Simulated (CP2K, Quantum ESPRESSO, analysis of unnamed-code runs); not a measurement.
## Where K_i (8-fold void) puts its levels in KCl (Fm-3m) (CP2K)

Question: at which Fermi levels does K_i (8-fold void) in KCl (Fm-3m) change its charge? Model: a cell of 64 host atoms with 1 K put in.

Calculated with CP2K 2026.2; CP2K Gaussian and plane waves DFT, PBEsol, SR-DZVP basis, GTH potentials; charged supercells in a uniform background, point-charge correction with alignment at far sites; energies and band edges count from a defect-free reference that was run again at each level.

## Step 1: The starting structure

The cell holds 65 atoms: 33 K and 32 Cl. Cell: a = 12.567 Å, b = 12.567 Å, c = 12.567 Å, α = 90.0°, β = 90.0°, γ = 90.0°. It derives from KCl (space group Fm-3m). Nearest the centre at fractional (0.624, 0.625, 0.125): K65 at 0.00 Å, Cl54 at 2.70 Å, Cl55 at 2.72 Å, K50 at 2.72 Å, K49 at 2.72 Å, Cl56 at 2.72 Å, Cl53 at 2.72 Å, K52 at 2.73 Å.

Screening for the image-charge correction: ε∞ = 2.39, ε0 = 5.29, from a response run on this crystal (DFPT, PBEsol, Quantum ESPRESSO) at that run's own cell.

The cell's shortest repeat is 12.6 Å.

The lattice is that of the generated start and is not relaxed at this level, so the cell is under some stress. The defect cells started from host positions that belonged to a slightly different cell and were relaxed from there (far atoms can keep part of that offset, which is not corrected); the defect-free reference was therefore run again, with its atoms relaxed in this cell from the symmetric sites after random displacements of about 0.02 Å, and all energies, band edges, site potentials and the largest displacements by state count from it. The distances above are those of the first positions.

## Step 2: Band edges

Levels are counted from the valence top, which comes from the defect-free supercell, zone centre alone; the energy of the host comes from the defect-free supercell at the defects' own k-points, so that the host's part of the sampling error cancels.

The reference run again (same program, basis, grids and k-point as the defect cells; input and log not shown here) gives a total energy of -37666.861 eV, 0.001 eV below the mismatched cell, a highest filled level at -0.102 eV and a lowest empty one at 4.912 eV on its own zero.

The gap at this level is 5.01 eV.

Test of the sampling: at the zone centre alone the host's energy lies 5 meV an atom above its value on a dense mesh of the primitive cell, both taken in plane waves, close enough for the relaxations.

## Step 3: Relaxing each charge state

Each state starts from the atoms near the defect displaced at random, so that no symmetry of the ideal site is imposed. An odd electron count needs spin polarisation, and the total moment is held fixed to keep the state apart from its neighbours in spin. Charge 0 is shown in full.

Contents of defect.inp:

```
&GLOBAL
  PROJECT defect
  RUN_TYPE GEO_OPT
  PRINT_LEVEL LOW
&END GLOBAL
&FORCE_EVAL
  METHOD QS
  &DFT
    BASIS_SET_FILE_NAME BASIS_MOLOPT
    POTENTIAL_FILE_NAME GTH_POTENTIALS
    UKS T
    MULTIPLICITY 2
    &MGRID
      CUTOFF 500
      REL_CUTOFF 45
      NGRIDS 5
    &END MGRID
    &QS
      METHOD GPW
      EPS_DEFAULT 1.0E-10
      EXTRAPOLATION USE_PREV_P
    &END QS
    &SCF
      SCF_GUESS ATOMIC
      EPS_SCF 1.0E-5
      MAX_SCF 150
      ADDED_MOS 16 16
      CHOLESKY OFF
      EPS_EIGVAL 1.0E-7
      &DIAGONALIZATION ON
        ALGORITHM STANDARD
      &END DIAGONALIZATION
      &MIXING ON
        METHOD BROYDEN_MIXING
        ALPHA 0.2
        BETA 1.5
        NBUFFER 8
      &END MIXING
      &SMEAR ON
        METHOD FERMI_DIRAC
        ELECTRONIC_TEMPERATURE [K] 116.045
        FIXED_MAGNETIC_MOMENT 1
      &END SMEAR
    &END SCF
    &XC
      &XC_FUNCTIONAL
        &GGA_X_PBE_SOL
        &END GGA_X_PBE_SOL
        &GGA_C_PBE_SOL
        &END GGA_C_PBE_SOL
      &END XC_FUNCTIONAL
    &END XC
    &PRINT
      &KPOINTS ON
      &END KPOINTS
      &MULLIKEN ON
        &EACH
          QS_SCF 0
          GEO_OPT 0
          CELL_OPT 0
          MD 0
        &END EACH
        ADD_LAST NUMERIC
      &END MULLIKEN
      &MO ON
        ENERGIES T
        OCCUPATION_NUMBERS T
        &EACH
          QS_SCF 0
          GEO_OPT 0
          CELL_OPT 0
          MD 0
        &END EACH
        ADD_LAST NUMERIC
      &END MO
      &E_DENSITY_CUBE ON
        STRIDE 2 2 2
        &EACH
          QS_SCF 0
          GEO_OPT 0
          CELL_OPT 0
          MD 0
        &END EACH
        ADD_LAST NUMERIC
      &END E_DENSITY_CUBE
      &V_HARTREE_CUBE ON
        STRIDE 2 2 2
        &EACH
          QS_SCF 0
          GEO_OPT 0
          CELL_OPT 0
          MD 0
        &END EACH
        ADD_LAST NUMERIC
      &END V_HARTREE_CUBE
    &END PRINT
  &END DFT
  &SUBSYS
    &CELL
      A 12.5674852000 0.0000000000 0.0000000000
      B 0.0000000000 12.5674852000 0.0000000000
      C 0.0000000000 0.0000000000 12.5674852000
      PERIODIC XYZ
    &END CELL
    &COORD
      K   0.0056843250 -0.0080505031 -0.0055915812
      K   0.0097513250 3.1346624969 3.1363574187
      K   3.1323233250 -0.0051585031 3.1539334188
      K   3.1586213250 3.1360724969 -0.0012315812
      Cl  -0.0121556750 -0.0008465031 3.1348794187
      Cl  0.0182153250 3.1334484969 -0.0022535812
      Cl  3.1492623250 -0.0056275031 0.0134564188
      Cl  3.1486873250 3.1374064969 3.1420704188
      K   -0.0068396750 0.0066844969 6.2751234187
      K   0.0187873250 3.1424174969 9.4211894188
      K   3.1399923250 0.0044784969 9.4335014187
      K   3.1448753250 3.1414534969 6.2849264188
      Cl  0.0000253250 0.0018704969 9.4156564188
      Cl  0.0016593250 3.1476154969 6.2793114188
      Cl  3.1330213250 0.0015874969 6.2931414188
      Cl  3.1606083250 3.1441154969 9.4247654188
      K   0.0005783250 6.2802134969 -0.0047705812
      K   -0.0079346750 9.4206274969 3.1465134188
      K   3.1329563250 6.2778814969 3.1320814187
      K   3.1397323250 9.4170134969 0.0131994188
      Cl  -0.0071176750 6.2754674969 3.1387624187
      Cl  -0.0004676750 9.4196994969 0.0010814188
      Cl  3.1345243250 6.2761434969 -0.0085795812
      Cl  3.1331833250 9.4170534969 3.1518664188
      K   -0.0012226750 6.2819434969 6.2826744188
      K   0.0043453250 9.4260874969 9.4200444188
      K   3.1495963250 6.2882954969 9.4141814187
      K   3.1417793250 9.4277574969 6.2913414188
      Cl  0.0079273250 6.2843754969 9.4209204188
      Cl  0.0000803250 9.4243904969 6.2835184187
      Cl  3.1404573250 6.2841384969 6.2724764188
      Cl  3.1443923250 9.4299284969 9.4344964187
      K   6.2878653250 0.0066494969 0.0058054188
      K   6.2834193250 3.1321614969 3.1446484188
      K   9.4092623250 -0.0022255031 3.1353204188
      K   9.4403153250 3.1486074969 -0.0067455812
      Cl  6.2720303250 -0.0107355031 3.1465584188
      Cl  6.3006383250 3.1490734969 0.0029344188
      Cl  9.4267093250 0.0087594969 -0.0081705812
      Cl  9.4264823250 3.1394624969 3.1309974187
      K   6.2708603250 -0.0024345031 6.2917214187
      K   6.3010353250 3.1460154969 9.4238554187
      K   9.4259933250 0.0131474969 9.4114414187
      K   9.4210473250 3.1481424969 6.2750154187
      Cl  6.2834963250 0.0046924969 9.4330764187
      Cl  6.2840153250 3.1400454969 6.2847094188
      Cl  9.4123143250 0.0103784969 6.2732164188
      Cl  9.4414903250 3.1548734969 9.4204244188
      K   6.2970287952 6.3216386814 0.0269046230
      K   6.2369628651 9.4192731664 3.1824493869
      K   9.4402398571 6.2904302017 3.0970155377
      K   9.4349849166 9.4505203665 0.0462221654
      Cl  6.2816227484 6.2361833387 3.1047551597
      Cl  6.2910605776 9.4656227818 0.0507010299
      Cl  9.4473371292 6.3181632025 -0.0338965037
      Cl  9.4237805114 9.4487683842 3.1871952755
      K   6.2820643250 6.2802664969 6.2775634187
      K   6.2809853250 9.4296804969 9.4425484188
      K   9.4238343250 6.2933944969 9.4229244188
      K   9.4212893250 9.4304294969 6.2897484188
      Cl  6.2842413250 6.2889884969 9.4204084188
      Cl  6.2818723250 9.4189754969 6.2990234188
      Cl  9.4215833250 6.2877974969 6.2842274187
      Cl  9.4227513250 9.4332474969 9.4275584187
      K   7.7967648671 7.8540559449 1.5773388442
    &END COORD
    &KIND K
      BASIS_SET DZVP-MOLOPT-SR-GTH-q9
      POTENTIAL GTH-PBE-q9
    &END KIND
    &KIND Cl
      BASIS_SET DZVP-MOLOPT-SR-GTH-q7
      POTENTIAL GTH-PBE-q7
    &END KIND
    &PRINT
      &ATOMIC_COORDINATES ON
      &END ATOMIC_COORDINATES
      &CELL ON
      &END CELL
    &END PRINT
  &END SUBSYS
  &PRINT
    &FORCES ON
    &END FORCES
  &END PRINT
&END FORCE_EVAL
&MOTION
  &GEO_OPT
    OPTIMIZER BFGS
    MAX_ITER 80
    MAX_FORCE [eV*angstrom^-1] 0.04
    RMS_FORCE [eV*angstrom^-1] 0.04
    MAX_DR 5.0E-2
    RMS_DR 3.0E-2
  &END GEO_OPT
  &PRINT
    &TRAJECTORY ON
    &END TRAJECTORY
    &CELL ON
    &END CELL
    &FORCES ON
    &END FORCES
    &RESTART OFF
    &END RESTART
    &RESTART_HISTORY OFF
    &END RESTART_HISTORY
  &END PRINT
&END MOTION
```

The run is started by

```sh
> OMP_NUM_THREADS=1 cp2k.psmp -i defect.inp -o defect.out
```

Numbers of over 12 decimals in the logs are rounded to 6 here.

What it wrote:

```text
CP2K| version string:                                       CP2K version 2026.2
 CP2K| Input file name                                                defect.inp

[...]
GLOBAL| Basis set file name                                        BASIS_MOLOPT
 GLOBAL| Potential file name                                      GTH_POTENTIALS
[...]
GLOBAL| Project name                                                     defect
 GLOBAL| Run type                                                        GEO_OPT
[...]
GLOBAL| Total number of message passing processes                             1
 GLOBAL| Number of threads for this process                                    1
[...]
CELL| Volume [angstrom^3]:                                          1984.929779
 CELL| Vector a [angstrom]:      12.567     0.000     0.000   |a| =    12.567485
 CELL| Vector b [angstrom]:       0.000    12.567     0.000   |b| =    12.567485
 CELL| Vector c [angstrom]:       0.000     0.000    12.567   |c| =    12.567485
 CELL| Angle (b,c), alpha [degree]:                                    90.000000
 CELL| Angle (a,c), beta  [degree]:                                    90.000000
 CELL| Angle (a,b), gamma [degree]:                                    90.000000
 CELL| Numerically orthorhombic:                                             YES
 CELL| Periodicity                                                           XYZ

[...]
TOTAL NUMBERS AND MAXIMUM NUMBERS

  Total number of            - Atomic kinds:                                   2
                             - Atoms:                                         65
                             - Shell sets:                                    65
                             - Shells:                                       358
                             - Primitive Cartesian functions:                326
                             - Cartesian basis functions:                    943
                             - Spherical basis functions:                    878

  Maximum angular momentum of- Orbital basis functions:                        2
                             - Local part of the GTH pseudopotential:          2
                             - Non-local part of the GTH pseudopotential:      3

 MODULE QUICKSTEP: ATOMIC COORDINATES IN ANGSTROM

   Atom Kind Element         X             Y             Z       Z(eff)     Mass
[... as in the input ...]

 SCF PARAMETERS         Density guess:                                    ATOMIC
                        --------------------------------------------------------
                        max_scf:                                             150
                        max_scf_history:                                       0
                        max_diis:                                              4
                        --------------------------------------------------------
                        eps_scf:                                        1.00E-05
                        eps_scf_history:                                0.00E+00
                        eps_diis:                                       1.00E-01
                        eps_eigval:                                     1.00E-07
                        --------------------------------------------------------
                        level_shift [a.u.]:                             0.000000
                        added MOs                                        16   16
                        --------------------------------------------------------
                        Mixing method:                            BROYDEN_MIXING
                                                charge density mixing in g-space
                        --------------------------------------------------------
                        Smear method:                                FERMI_DIRAC
                        Electronic temperature [K]:                        116.0
                        Electronic temperature [a.u.]:                  3.67E-04
                        Accuracy threshold:                             1.00E-10
                        Fixed magnetic moment set to:                        1.0
                        --------------------------------------------------------
                        No outer SCF

 BFGS| Use rational function optimization for step estimation:                NO
 BFGS| Use model Hessian for initial guess:                                  YES
 BFGS| Restart Hessian:                                                       NO
 BFGS| Trust radius:                                                       0.472

[...]
***                     STARTING GEOMETRY OPTIMIZATION                      ***
 ***                                   BFGS                                  ***
[...]
Extrapolation method: initial_guess

 Spin 1

 Number of electrons:                                                        261
 Number of occupied orbitals:                                                261
 Number of molecular orbitals:                                               277

 Spin 2

 Number of electrons:                                                        260
 Number of occupied orbitals:                                                260
[...]
***                    GEOMETRY OPTIMIZATION COMPLETED                      ***
[...]
write_final_structure: Optimization converged, writing XYZ file gladly:
  defect-FINAL-1_6.xyz

 write_final_structure: Optimization converged, writing CIF file gladly:
  defect-FINAL-1_6.cif

 write_final_structure: Done!

                    Reevaluating energy at the minimum

 Extrapolation method: previous_p

 Spin 1

 Number of electrons:                                                        261
 Number of occupied orbitals:                                                261
 Number of molecular orbitals:                                               277

 Spin 2

 Number of electrons:                                                        260
 Number of occupied orbitals:                                                260
 Number of molecular orbitals:                                               276

 Number of orbital functions:                                                878
 Number of independent orbital functions:                                    878

 SCF WAVEFUNCTION OPTIMIZATION

  Step     Update method    Convergence         Total energy    Change
  ------------------------------------------------------------------------------
     1 Broy./Diag. 0.20E+00     0.00003361     -1412.3400142728 -1.41E+03
     2 Broy./Diag. 0.20E+00     0.00000088     -1412.3399634584  5.08E-05

  *** SCF run converged in     2 steps ***

  Electronic density on regular grids:       -520.9999999984        0.0000000016
  Core density on regular grids:              520.9999999618       -0.0000000382
  Total charge density on r-space grids:       -0.0000000365
  Total charge density g-space grids:          -0.0000000365

  Overlap energy of the core charge distribution:               0.000000
  Self energy of the core charge distribution:              -2963.939016
  Core Hamiltonian energy:                                    693.699236
  Hartree energy:                                            1092.466576
  Exchange-correlation energy:                               -234.566759
  Electronic entropic energy:                                  -0.000000
  Fermi energy:                                                 0.194510

  Total energy:                                             -1412.339963
  Total energy (extrapolated to T->0):                      -1412.339963

 MO| ALPHA EIGENVALUES AND OCCUPATION NUMBERS
 MO|
 MO|  Index      Eigenvalue [a.u.]        Eigenvalue [eV]             Occupation
 [... lower levels ...]
 MO|    252              -0.003573              -0.097219               1.000000
 MO|    253              -0.003545              -0.096455               1.000000
 MO|    254              -0.003514              -0.095625               1.000000
 MO|    255              -0.003418              -0.093019               1.000000
 MO|    256              -0.003416              -0.092943               1.000000
 MO|    257              -0.003409              -0.092762               1.000000
 MO|    258               0.001335               0.036329               1.000000
 MO|    259               0.001363               0.037076               1.000000
 MO|    260               0.001391               0.037856               1.000000
 MO|    261               0.181564               4.940619               1.000000
[...]
MO| Sum:                                                             261.000000
 MO| E(Fermi):            0.216721 a.u.          5.897276 eV
 MO| Band gap:            0.046619 a.u.          1.268574 eV

 MO| BETA EIGENVALUES AND OCCUPATION NUMBERS
 MO|
 MO|  Index      Eigenvalue [a.u.]        Eigenvalue [eV]             Occupation
 [... lower levels ...]
[...]
MO|    272               0.266695               7.257139               0.000000
 MO|    273               0.266869               7.261886               0.000000
 MO|    274               0.267998               7.292602               0.000000
 MO|    275               0.268104               7.295474               0.000000
 MO|    276               0.268198               7.298038               0.000000
 MO| Sum:                                                             260.000000
 MO| E(Fermi):            0.172299 a.u.          4.688504 eV
 MO| Band gap:            0.182266 a.u.          4.959718 eV

  Integrated spin density:                                          1.0000000000
  Integrated absolute spin density:                                 1.0425457822

 The sum of alpha and beta density is written in Cube    file format to the file:

 defect-ELECTRON_DENSITY-1_6.cube

 The spin density is written in Cube    file format to the file:

 defect-SPIN_DENSITY-1_6.cube

 !-----------------------------------------------------------------------------!
                     Mulliken Population Analysis

 #  Atom  Element  Kind  Atomic population (alpha,beta) Net charge  Spin moment
       1     K        1         4.253449     4.224013     0.522538     0.029437
       2     K        1         4.253534     4.224007     0.522459     0.029526
       3     K        1         4.253588     4.224075     0.522338     0.029513
       4     K        1         4.253550     4.223938     0.522512     0.029612
       5     Cl       2         3.764114     3.769250    -0.533365    -0.005136
       6     Cl       2         3.764127     3.769280    -0.533407    -0.005153
       7     Cl       2         3.764108     3.769241    -0.533348    -0.005133
       8     Cl       2         3.764096     3.769232    -0.533327    -0.005136
       9     K        1         4.245524     4.219196     0.535280     0.026329
      10     K        1         4.245698     4.219320     0.534981     0.026378
[...]
61     Cl       2         3.761535     3.767960    -0.529495    -0.006425
      62     Cl       2         3.761468     3.767903    -0.529371    -0.006435
      63     Cl       2         3.761553     3.768002    -0.529555    -0.006448
      64     Cl       2         3.761607     3.768026    -0.529633    -0.006419
      65     K        1         4.404625     4.352964     0.242411     0.051660
 # Total charge and spin      261.000000   260.000000    -0.000000     1.000000

 !-----------------------------------------------------------------------------!

 ENERGY| Total FORCE_EVAL ( QS ) energy [hartree]          -1412.339963
```

It took 34 min on 1 thread of Arm Neoverse V2, shared host; peak memory 6.2 GiB.

The steps and moves of this run count from the displaced start.

The steps of the relaxation:

| step | energy less that of the first step (eV) |
| --- | --- |
| 0 | 0.0000 |
| 1 | -0.9317 |
| 2 | -1.2981 |
| 3 | -1.3570 |
| 4 | -1.3961 |
| 5 | -1.4103 |
| 6 | -1.4163 |

The atoms that moved most (Å):

| atom | dx | dy | dz | length |
| --- | --- | --- | --- | --- |
| K49 | -0.279 | -0.300 | -0.298 | 0.506 |
| K51 | 0.255 | -0.276 | 0.301 | 0.482 |
| K52 | 0.259 | 0.252 | -0.301 | 0.470 |
| K50 | -0.236 | 0.270 | 0.246 | 0.435 |
| Cl54 | -0.075 | 0.039 | -0.095 | 0.127 |
| Cl53 | -0.066 | -0.029 | 0.091 | 0.116 |
| Cl55 | 0.037 | -0.072 | -0.027 | 0.085 |
| Cl56 | 0.057 | 0.042 | 0.029 | 0.076 |

Neighbours of K65 at the end:

| atom | distance (Å) |
| --- | --- |
| Cl56 | 2.826 |
| Cl54 | 2.826 |
| Cl53 | 2.828 |
| Cl55 | 2.831 |
| K50 | 3.182 |
| K51 | 3.185 |
| K49 | 3.189 |
| K52 | 3.191 |

[end of part 1 of 2]

[Logs are printed without paths, hosts, clocks, repeated set-up lines and the standing remarks that a program may print on its own settings, such as how far it seeks lower states.]

[Hosts, paths, dates, database ids (printed as entryN), source tags and the programs' standing remarks are cut or masked in the printed files.]

[For some hosts the program warned that the k-mesh of the response run may be too coarse for force constants and the static dielectric constant; such warnings are not shown here.]

[Charge tables in the logs are Mulliken or Hirshfeld populations, whose sizes and signs can differ; where basis functions stand at a vacancy, SIESTA counts their charge against the missing atom's valence.]

[In relaxation paths of CP2K, step 0 can be the structure after the first move, since the trajectory file begins there, and the last row can be the final structure solved once more.]

[This study's Quantum ESPRESSO runs used version 7.5.]
